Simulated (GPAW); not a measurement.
**MoSe2 (R3m): G0W0 on several meshes in GPAW**

How does the mesh move the gap of MoSe2 (R3m)?

Method: LDA and many-body steps on it, plane waves, in GPAW 26.7.0.

This is a report of a sequence of runs, with most program output left out.

## (1) Set-up

Symmetry: R3m, No. 160, trigonal system. The conventional cell has a = 3.320 Å, b = 3.320 Å, c = 20.579 Å, α = 90.00°, β = 90.00°, γ = 120.00°. Nearest to Mo lie 6 Se at 2.53 Å. Nearest to Se lie 3 Mo at 2.53 Å. Nearest to Se lie 3 Mo at 2.53 Å. Farther neighbours and most contacts between anions are not listed.

Structure file:

```
Mo Se
1.0
     1.66007    0.95844    6.85979
    -1.66007    0.95844    6.85979
     0.00000   -1.91688    6.85979
Mo Se
1 2
Cartesian
  0.0000 0.0000 13.7215
  0.0000 0.0000 8.5167
  0.0000 0.0000 5.2079
```

The cell and positions are those that the Materials Project relaxed with its own functionals (PBE, PBE+U or r2SCAN), kept fixed.

## (2) Empty states on the mesh, 4×4×4 mesh, 158 bands

This step: GPAW 26.7.0; DFT, LDA, plane waves, PAW.

The sums over transitions need many empty states on a uniform mesh; this step solves for them.

The input, run.py:

```python
import json
import numpy as np
from gpaw.mpi import world
from gpaw import GPAW

calc = GPAW('gs.gpw').fixed_density(kpts={'size': (4, 4, 4), 'gamma': True},
    parallel={'domain': 1, 'band': 1},
    txt='nscf.txt')
calc.diagonalize_full_hamiltonian(nbands=158)
calc.write('full.gpw', mode='all')
res = {}
kpts = calc.get_ibz_k_points()
res['kpts'] = kpts
res['eigenvalues'] = [calc.get_eigenvalues(kpt=k) for k in range(len(kpts))]
res['n_electrons'] = calc.get_number_of_electrons()

if world.rank == 0:
    with open('result.json', 'w') as f:
        json.dump(res, f, default=lambda x: x.tolist())
```

Started as:

```console
> mpirun -n 4 gpaw python run.py
```

Elapsed: 28 s, on 4 MPI ranks of Arm Neoverse V1, shared host; peak memory 1.6 GiB; 1.9 min of CPU time.

This step gave:

```yaml
gap: 1.306 eV
k_of_the_valence_top: 0.5, 0.5, 0.5
k_of_the_conduction_bottom: 0.25, 0, 0
least_direct_gap: 2.019 eV
k_points_computed: 13
lowest_point_of_the_top_converged_band_above_the_valence_top: 87.3038 eV
```

On this mesh the gap is 1.306 eV.

## (3) 4×4×4

Now the one-shot GW correction: screening in the RPA, then the self-energy of the levels asked for.

This step: G0W0 on LDA, plane waves, PAW.

The input, run.py:

```python
import json
import numpy as np
from gpaw.mpi import world
from gpaw.response.g0w0 import G0W0

gw = G0W0('full.gpw',
    filename='gw',
    kpts=[0, 1, 2, 12],
    bands=(11, 15),
    ecut=60,
    nbands=69,
    integrate_gamma='WS',
    ppa=True)
gw.calculate()
res = {mode: {k: v for k, v in r.items() if k != 'sigma_eskwn'}
       for mode, r in gw.all_results.items()}

if world.rank == 0:
    with open('result.json', 'w') as f:
        json.dump(res, f, default=lambda x: x.tolist())
```

Started as:

```console
> mpirun -n 4 gpaw python run.py
```

Wall time 97 s (4 MPI ranks); peak memory 1.8 GiB.

Numbers from this step:

* G0W0 gap on the mesh: 1.713 eV
* least direct G0W0 gap on the computed points: 2.547 eV
* Z at the valence top: 0.7797
* Z at the conduction bottom: 0.7871
* starting gap on the mesh: 1.306 eV
* k of the valence top: 0.5, 0.5, 0.5
* k of the conduction bottom: 0.25, 0, 0

The gap on the mesh goes from 1.31 eV to 1.71 eV, a correction of +0.41 eV.

## (4) Empty states on the mesh, 2×2×2 mesh, 79 bands

This step: DFT, LDA, plane waves, PAW.

The input, run.py:

```python
import json
import numpy as np
from gpaw.mpi import world
from gpaw import GPAW

calc = GPAW('gs.gpw').fixed_density(kpts={'size': (2, 2, 2), 'gamma': True},
    nbands=92,
    convergence={'bands': 79},
    txt='nscf.txt')
calc.write('full.gpw', mode='all')
res = {}
kpts = calc.get_ibz_k_points()
res['kpts'] = kpts
res['eigenvalues'] = [calc.get_eigenvalues(kpt=k) for k in range(len(kpts))]
res['n_electrons'] = calc.get_number_of_electrons()

if world.rank == 0:
    with open('result.json', 'w') as f:
        json.dump(res, f, default=lambda x: x.tolist())
```

Started as:

```console
> mpirun -n 4 gpaw python run.py
```

Wall time 13 s (4 MPI ranks); peak memory 0.91 GiB.

Numbers from this step:

```yaml
gap: 1.554 eV
k_of_the_valence_top: 0.5, 0.5, 0.5
k_of_the_conduction_bottom: 0.5, 0.5, 0
least_direct_gap: 2.448 eV
k_points_computed: 4
lowest_point_of_the_top_converged_band_above_the_valence_top: 49.06 eV
```

On this mesh the gap is 1.554 eV.

## (5) 2×2×2

This step: G0W0 on LDA, plane waves, PAW.

The input, run.py:

```python
import json
import numpy as np
from gpaw.mpi import world
from gpaw.response.g0w0 import G0W0

gw = G0W0('full.gpw',
    filename='gw',
    kpts=[0, 2, 3],
    bands=(11, 15),
    ecut=60,
    nbands=69,
    integrate_gamma='WS',
    ppa=True)
gw.calculate()
res = {mode: {k: v for k, v in r.items() if k != 'sigma_eskwn'}
       for mode, r in gw.all_results.items()}

if world.rank == 0:
    with open('result.json', 'w') as f:
        json.dump(res, f, default=lambda x: x.tolist())
```

Started as:

```console
> mpirun -n 4 gpaw python run.py
```

Run time: 11 s. Hardware: 4 MPI ranks; peak memory 1.3 GiB; 44 s of CPU time.

This step gave:

```
G0W0 gap on the points computed              : 2.743 eV
least direct G0W0 gap on the computed points : 3.251 eV
Z at the valence top                         : 0.7827
Z at the conduction bottom                   : 0.7721
starting gap on the mesh                     : 1.554 eV
k of the valence top                         : 0.5, 0.5, 0.5
k of the conduction bottom                   : 0.5, 0.5, 0
```

Against G0W0 in GPAW (4×4×4 mesh, 69 bands, screening to 60 eV, Godby-Needs plasmon pole), the gap moves by +1.030 eV.

## (6) Side by side

Times are wall times on 4 MPI ranks of Arm Neoverse V1, shared host, good to a factor of about two.

| run | mesh | bands | screening cutoff (eV) | DFT gap (eV) | gap on the mesh (eV) | direct (eV) | time |
| --- | --- | --- | --- | --- | --- | --- | --- |
| 4×4×4 | 4×4×4 | 69 | 60 | 1.306 | 1.713 | 2.547 | 97 s |
| 2×2×2 | 2×2×2 | 69 | 60 | 1.554 | 2.743 | 3.251 | 11 s |

## (7) Results

| Quantity | Value |
| --- | --- |
| 4×4×4 | 1.713 eV |
| 2×2×2 | 2.743 eV |
| known limits | not at the basis limit; no spin-orbit coupling; coarse k mesh |

**Reading.** 2×2×2: +1.030 eV against 4×4×4, +0.248 eV of it in the start. Bands and cutoff are finite, so the gap is not at the basis limit. The miss can reach some tenths of an eV and take either sign; the mesh is an error of its own. These stock PAW sets were not made for GW; the filled d or f shell of Se lies in the frozen core, which bears on start and correction. A denser mesh or path gives a starting gap of 1.13 eV: the GW mesh misses a band edge, so its gaps are not the fundamental one. The many-body steps are scalar-relativistic: spin-orbit coupling is not in them.

[Paths, hosts, dates, memory and timing lines, banners, echoed tables and standing remarks are left out of the program output.]

[Logs are printed without paths, hosts, clocks, repeated set-up lines and the standing remarks that a program may print on its own settings, such as how far it seeks lower states.]

[Runs of the session that timed out or met a known fault of the program may be left out.]

[Hosts, paths, dates, database ids (printed as entryN), source tags and the programs' standing remarks are cut or masked in the printed files.]
